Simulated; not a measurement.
# The substitutional impurity Si_Mg in MgO (Fm-3m) at charge 0, part 2 of 2

One charge state (0) of a substitutional impurity in MgO (Fm-3m), run in a cell of 54 host atoms with 1 Mg taken out and 1 Si put in.

Plane-wave PAW DFT, r2SCAN; relaxation and single points of a defect supercell.

So far: The structure; Relaxation, r2SCAN.

## Step 3: Single point

Level of this step: plane-wave PAW DFT, r2SCAN; single point of a neutral defect supercell on the structure relaxed with r2SCAN; PAW set soft_1.

Defect states can disperse in a cell of this size, so the energy is taken again at a 2×2×2 shifted mesh, on the relaxed structure. This run also reports how far each state near the gap is spread.

The sampling is now a 2×2×2 shifted mesh.

Contents of q0.point/input.yaml:

```yaml
crystal:
  checkpoint: "../q0.relax.run"
  host: checkpoint
basis:
  ecutwfc: 500
  xc_grid: 2
hamiltonian:
  xc: r2scan
  pseudopotentials: { kind: paw, paw: { folder: soft_1 } }
kpoints:
  mp_grid: { grid: [2, 2, 2], shift: [0.5, 0.5, 0.5] }
scf:
  occupations: { method: fermi_dirac, width: 0.01 }
  max_iter: 100
output:
  forces: true
  eigenvalues: true
  charged_corrections:
    epsilon: 3.24
    static_epsilon: 10.37
    defect_position: [0.666667, 0.666667, 0.333333]
  eigenstates: { localisation: true }
  populations: true
  band_densities: [{ bands: [v1, v1] }, { bands: [c1, c1] }]
  write_density: true
  write_potential: true
  volumetric_format: npy
checkpoint:
  read: "../q0.relax.run"
  write: "../q0.point.run"
  compress: false
  write_wavefunctions: false
  write_every: 100000
```

On the command line:

```
$ dft run input.yaml --threads 4 --pin off --max-ram 7536MiB --backend cpu --events-out ev --progress --plain --runs-dir out
```

Numbers of over 12 decimals in the logs are rounded to 6 here.

Log:

```text
[...]
crystal.checkpoint: the structure is that of <dir>, a `relax` run, at its step 18: its result, under r2scan at a charge of 0 e; 54 atoms read, 0 with a starting moment; crystal.structure_sha256 for this input is
[...]
Crystal: 54 atoms, lattice volume = 502.776 Å³
Basis set: ecut = 500 eV, 12675 PW (Γ), exchange–correlation on 144×144×144 points (8 copies of the dense FFT grid, shifted against one another)
Bands: 267, of which v1, the nominal top of the filled ones, is band 213 counted from 1 (212 counted from 0)
Symmetry: 1 space group operations
[...]
k-points: 4 of 8 (time reversal used)
[...]
SCF iter   7: F=-66161.047338 eV  HF=-66161.047338 eV  |F-HF|=2.52e-9  |Δ(HF+E_count)|=   1.99e-8  Δρ=1.58e-6  dr2=9.03e-9  dr2_τ=9.81e-10  ethr=2.35e-11  ⟨swp⟩=11.0  Hψ=6430  notcnv=0
SCF 1 converged in 7 iterations: F = -66161.047338 eV  dr2 = 9.03e-9
[...]
SCF converged after 7 iterations
Free energy (F): -66161.047338 eV
[...]
Internal energy: -66161.047338 eV  (E = F + TS)
E sigma→0 (E₀):  -66161.047338 eV
Fermi energy:    12.904931 eV
[...]
--- Forces (eV/Å), atoms counted from 1 ---
  atom   1  Mg     0.00089879    -0.00187526    -0.03984175
  atom   2  O      0.00582898     0.00278224     0.00642854
  [... 6 atoms left out ...]
  atom   9  Mg     0.04339484    -0.04392310     0.00019057
  [... 18 atoms left out ...]
  atom  28  O     -0.01073312    -0.02045371    -0.16982870
  [... 3 atoms left out ...]
  atom  32  O     -0.02017716    -0.25392861    -0.02030722
  [... 1 atom left out ...]
  atom  34  O      0.23599607     0.01077764     0.04410097
  [... 9 atoms left out ...]
  atom  44  O     -0.16723928    -0.01988959    -0.01112449
  atom  45  Mg     0.03373870    -0.00268350     0.03424423
  atom  46  O      0.01864567     0.15650556     0.01844287
  atom  47  Mg    -0.00047855    -0.04347999     0.04358393
  [... 2 atoms left out ...]
  atom  50  O      0.04453368     0.01105422     0.23556222
  atom  51  Si    -0.10195211     0.12402871    -0.09944577
  [... 3 atoms left out ...]
  max |Σ_I F_I| component: 5.85e-3 eV/Å
--- Band table (eV) ---
[...]
[... further k-points left out ...]
--- Löwdin populations: 54 sites ---
  site symbol       q [e]
     0     Mg      8.4384
     1      O      7.4265
  [... 6 atoms left out ...]
     8     Mg      8.4343
  [... 18 atoms left out ...]
    27      O      7.3781
  [... 3 atoms left out ...]
    31      O      7.1757
  [... 1 atom left out ...]
    33      O      7.1772
  [... 9 atoms left out ...]
    43      O      7.3781
    44     Mg      8.4344
    45      O      7.3788
    46     Mg      8.4343
  [... 2 atoms left out ...]
    49      O      7.1773
    50     Si      3.4356
  [... 3 atoms left out ...]
  spilling = 0.008610 (of n_electrons = 426.000000)
--- Band densities, each state counted as filled ---
  window                                       electrons  max residual (eV)  cut levels
  bands: [v1, v1]                               2.000000             3.2e-9           0
  bands: [c1, c1]                               2.000000             1.8e-4           0
```

Run time: 63 s. Hardware: 4 threads of Arm Neoverse V1, shared host; peak memory 3.4 GiB.

Reading the cycles: dr2 is the Hartree energy of the density residual (eV), the measure of convergence; HF is the Harris–Foulkes estimate of the energy, which meets the free energy F at convergence.

Under r2SCAN at a 2×2×2 shifted mesh the largest force component on this structure is 0.25 eV/Å, so it isn't at rest in these settings.

States next to the filling edge at the first k-point, on the run's own zero (eigenstates.tsv). The participation number counts the atoms that a state is spread over, of 54; bands count from 0.

```csv
spin,band,energy (eV),occupation,participation,largest share on,share
both,207,7.397,2.00,20.4,O46,0.14
both,208,7.472,2.00,11.3,O46,0.23
both,209,7.481,2.00,15.1,O46,0.16
both,210,7.682,2.00,23.4,O46,0.09
both,211,7.798,2.00,10.6,O44,0.17
both,212,11.543,2.00,5.2,Si51,0.39
both,213,14.085,0.00,47.5,Si51,0.06
both,214,15.250,0.00,15.8,Si51,0.20
both,215,15.445,0.00,11.0,Si51,0.25
both,216,15.873,0.00,28.9,Si51,0.11
both,217,16.092,0.00,48.3,Si51,0.05
```

Under r2SCAN at the first k-point of a 2×2×2 shifted mesh, the highest filled state is spread over 5 of 54 atoms, and the lowest empty one, 2.54 eV above it, is spread over 47 of 54 atoms.

Valence electrons by atom (Löwdin), nearest atoms first, with the excess over far atoms of the same element, which can also hold differences between inequivalent host sites (the log counts sites from 0):

```csv
atom,distance from the centre (Å),electrons,excess
Si51,0.31,3.436,-
O50,2.03,7.177,-0.249
O32,2.03,7.176,-0.251
O34,2.04,7.177,-0.249
O44,2.33,7.378,-0.048
O46,2.33,7.379,-0.047
O28,2.33,7.378,-0.048
Mg45,2.88,8.434,-0.002
```

Smooth density of the highest filled band in the ac plane at fractional y = 0.667, through the centre, with atoms of Mg and Si within 0.45 Å of it.

Ten steps, logarithmic in the rise over the least value, from '_' (0.00 Å⁻³) to '@' (0.21 Å⁻³), each cell a mean:
```
__________________________________________________
__________________________________________________
__________________________________________________
__________________________________________________
__________________________________________________
__________________________________________________
__________________________________________________
__________________________________________________
__________________________________________________
__________________________________________________
________________________..........________________
______________________..--==++++==::______________
______________________..==**######**--..__________
______________________::++##@@@@@@%%##==__________
______________________..++##@@@@@@@@@@**--________
______________________..==##@@@@@@@@@@%%++::______
________________________::++%%@@@@@@@@@@##==..____
__________________________::++%%@@@@@@@@##==..____
____________________________::++##%%@@%%**==..____
______________________________::==******++--..____
________________________________..::------::______
__________________________________________________
__________________________________________________
__________________________________________________
```
Columns run along a (8.9 Å), rows up along c (8.9 Å). Atoms in or near the plane, at fractional coordinates: Mg at (0.00, 0.00), Mg at (0.00, 0.34), Mg at (0.00, 0.67), Mg at (0.33, 0.00), Mg at (0.33, 0.34), Mg at (0.33, 0.67), Mg at (0.67, 0.00), Si at (0.65, 0.32), Mg at (0.67, 0.67).

Smooth density of the lowest empty band in the ac plane at fractional y = 0.667, through the centre, with atoms of Mg and Si within 0.45 Å of it.

Values in units of 1e-2 Å⁻³, 13 rows by 16 columns, each cell a mean:
```
0.3 0.4 0.5 0.4 0.3 0.3 0.3 0.4 0.4 0.4 0.3 0.3 0.2 0.2 0.2 0.2
0.3 0.4 0.5 0.4 0.4 0.4 0.4 0.4 0.3 0.3 0.4 0.3 0.3 0.2 0.2 0.2
0.3 0.4 0.4 0.5 0.4 0.5 0.5 0.5 0.5 0.4 0.4 0.4 0.3 0.3 0.3 0.3
0.3 0.3 0.4 0.4 0.3 0.3 0.5 0.6 0.6 0.4 0.3 0.3 0.3 0.3 0.3 0.2
0.3 0.2 0.3 0.3 0.2 0.4 0.4 0.6 0.6 0.5 0.3 0.3 0.2 0.2 0.2 0.2
0.3 0.3 0.3 0.2 0.2 0.3 0.4 0.5 0.5 0.4 0.3 0.2 0.2 0.2 0.2 0.2
0.3 0.3 0.3 0.3 0.2 0.3 0.4 0.6 1.0 1.1 0.7 0.3 0.2 0.2 0.2 0.2
0.2 0.3 0.3 0.3 0.2 0.2 0.4 0.6 1.4 2.4 1.9 1.0 0.3 0.2 0.2 0.2
0.3 0.3 0.4 0.4 0.3 0.4 0.3 0.4 0.7 1.6 1.4 1.7 1.2 0.4 0.3 0.3
0.4 0.4 0.4 0.3 0.4 0.3 0.4 0.4 0.3 0.5 1.2 2.2 2.1 0.8 0.4 0.4
0.6 0.6 0.5 0.4 0.3 0.4 0.5 0.6 0.5 0.3 0.5 1.1 1.3 0.8 0.5 0.5
0.6 0.5 0.5 0.5 0.3 0.4 0.4 0.5 0.6 0.5 0.3 0.4 0.5 0.6 0.5 0.5
0.3 0.5 0.5 0.4 0.3 0.4 0.3 0.4 0.5 0.4 0.3 0.3 0.3 0.3 0.3 0.3
```
Columns run along a (8.9 Å), rows up along c (8.9 Å). Atoms in or near the plane, at fractional coordinates: Mg at (0.00, 0.00), Mg at (0.00, 0.34), Mg at (0.00, 0.67), Mg at (0.33, 0.00), Mg at (0.33, 0.34), Mg at (0.33, 0.67), Mg at (0.67, 0.00), Si at (0.65, 0.32), Mg at (0.67, 0.67).

Electrostatic potential energy in the ac plane at fractional y = 0.667, through the centre, with atoms of Mg and Si within 0.45 Å of it. With pseudopotentials it is smooth inside the atoms' cores, unlike the true potential.

Ten even steps from '_' (-78 eV) to '@' (12 eV), each cell a mean:
```
__::##@@@@@@%%++..__++%%@@@@@@##::__::##@@@@@@##::
++++##@@@@@@@@%%**++**%%@@@@@@@@##++++##@@@@@@@@##
@@%%@@@@@@@@@@@@@@%%%%@@@@@@@@@@@@%%%%@@@@@@@@@@@@
@@@@@@@@@@@@@@@@@@@@@@@@@@@@@@@@@@@@@@@@@@@@@@@@@@
@@@@@@@@@@@@@@@@@@@@@@@@@@@@@@@@@@@@@@@@@@@@@@@@@@
%%@@@@@@@@@@%%##%%@@@@@@@@@@%%####%%@@@@@@@@@@####
--##@@@@@@@@**::--##@@@@@@@@%%==::==%%@@@@@@%%++::
__--%%@@@@@@**..__::##@@@@@@%%--____==%%@@@@%%++__
__..**@@@@@@%%==____++@@@@@@@@##::__::##@@@@@@%%--
++++##@@@@@@@@%%**==**@@@@@@@@@@##++++%%@@@@@@@@%%
@@%%@@@@@@@@@@@@@@%%%%@@@@@@@@@@@@%%%%@@@@@@@@@@@@
@@@@@@@@@@@@@@@@@@@@@@@@@@@@@@@@@@@@@@@@@@@@@@@@@@
@@@@@@@@@@@@@@@@@@@@@@@@@@@@@@@@@@@@@@@@@@@@@@@@@@
%%@@@@@@@@@@##**##@@@@@@@@@@%%####%%@@@@@@@@%%##**
--##@@@@@@@@++::::**@@@@@@@@##******%%@@@@@@%%==..
__--%%@@@@@@**..__..##@@@@@@%%********@@@@@@%%++__
__::##@@@@@@%%++....++@@@@@@@@##******%%@@@@@@%%==
****##@@@@@@@@%%##++##@@@@@@@@@@##****%%@@@@@@@@%%
@@@@@@@@@@@@@@@@@@@@@@@@@@@@@@@@@@%%%%@@@@@@@@@@@@
@@@@@@@@@@@@@@@@@@@@@@@@@@@@@@@@@@@@@@@@@@@@@@@@@@
@@@@@@@@@@@@@@@@@@@@@@@@@@@@@@@@@@@@@@@@@@@@@@@@@@
%%@@@@@@@@@@%%##%%@@@@@@@@@@%%####%%@@@@@@@@@@####
==%%@@@@@@@@**::::**@@@@@@@@%%==::++%%@@@@@@%%++::
__==%%@@@@@@**..__..##@@@@@@%%--____==%%@@@@%%==__
```
Columns run along a (8.9 Å; values clipped at the 3rd and 97th percentile), rows up along c (8.9 Å). Atoms in or near the plane, at fractional coordinates: Mg at (0.00, 0.00), Mg at (0.00, 0.34), Mg at (0.00, 0.67), Mg at (0.33, 0.00), Mg at (0.33, 0.34), Mg at (0.33, 0.67), Mg at (0.67, 0.00), Si at (0.65, 0.32), Mg at (0.67, 0.67).

From the caveats of place-levels on the r2SCAN run of this state at a 2×2×2 shifted mesh, each cut to its opening words:

- charge 0: its alignment with the host at atomic sites is doubtful: the cell is too small to show whether the defect's potential has decayed: take a larger one
- charge 0: the far atoms show a dipole or second moment of the defect's charge, for which the correction takes or leaves out 0.404 eV: further moments aren't read, and [...]

## Step 4: Results

```
charge                                                                 : 0
total moment                                                           : none, the run has no spin polarisation
energy gained in the first finished relaxation of this state as set up : 1.22 eV, from the randomly displaced start
largest displacement from the ideal sites                              : 0.31 Å
neighbours of Si51                                                     : O 1.85, O 1.86, O 1.86, O 2.52, O 2.52, O 2.52 Å
move of Si51 off its site                                              : 0.31 Å
highest filled state at the first k-point                              : spread over 5 of 54 atoms
lowest empty state at the first k-point                                : 2.54 eV above it, spread over 47 of 54 atoms
```

In words: At charge 0 the cell relaxes by 1.22 eV from its start (a figure that depends in part on that start) in its first finished relaxation; after the last one (r2SCAN) atoms stand up to 0.31 Å from the ideal sites; at the first k-point the highest filled state is spread over 5 of 54 atoms and the lowest empty one lies 2.54 eV above it. place-levels (r2SCAN) holds charge 0 at 0 μB, and puts (+1/0) at 4.32 eV (no change of the lowest state) and (0/−1) at 5.72 eV (with band filling) above the valence top, with a gap of 5.68 eV. The energy fell by 1.221 eV from the randomly displaced start; against the sites as typed, Si51 ends farthest off, by 0.31 Å, once the mean shift is taken out. Limits: the images are only 8.9 Å apart; r2SCAN makes the gap too small and tends to spread out bound carriers; force components of up to 0.25 eV/Å remain in a run at the final settings.

[Logs are printed without paths, hosts, clocks, repeated set-up lines and the standing remarks that a program may print on its own settings, such as how far it seeks lower states.]

[Hosts, paths, dates, database ids (printed as entryN), source tags and the programs' standing remarks are cut or masked in the printed files.]

[A defect's name tells the site on which it was built; relaxed atoms can leave that site.]

[For some hosts the program warned that the k-mesh of the response run may be too coarse for force constants and the static dielectric constant; such warnings are not shown here.]
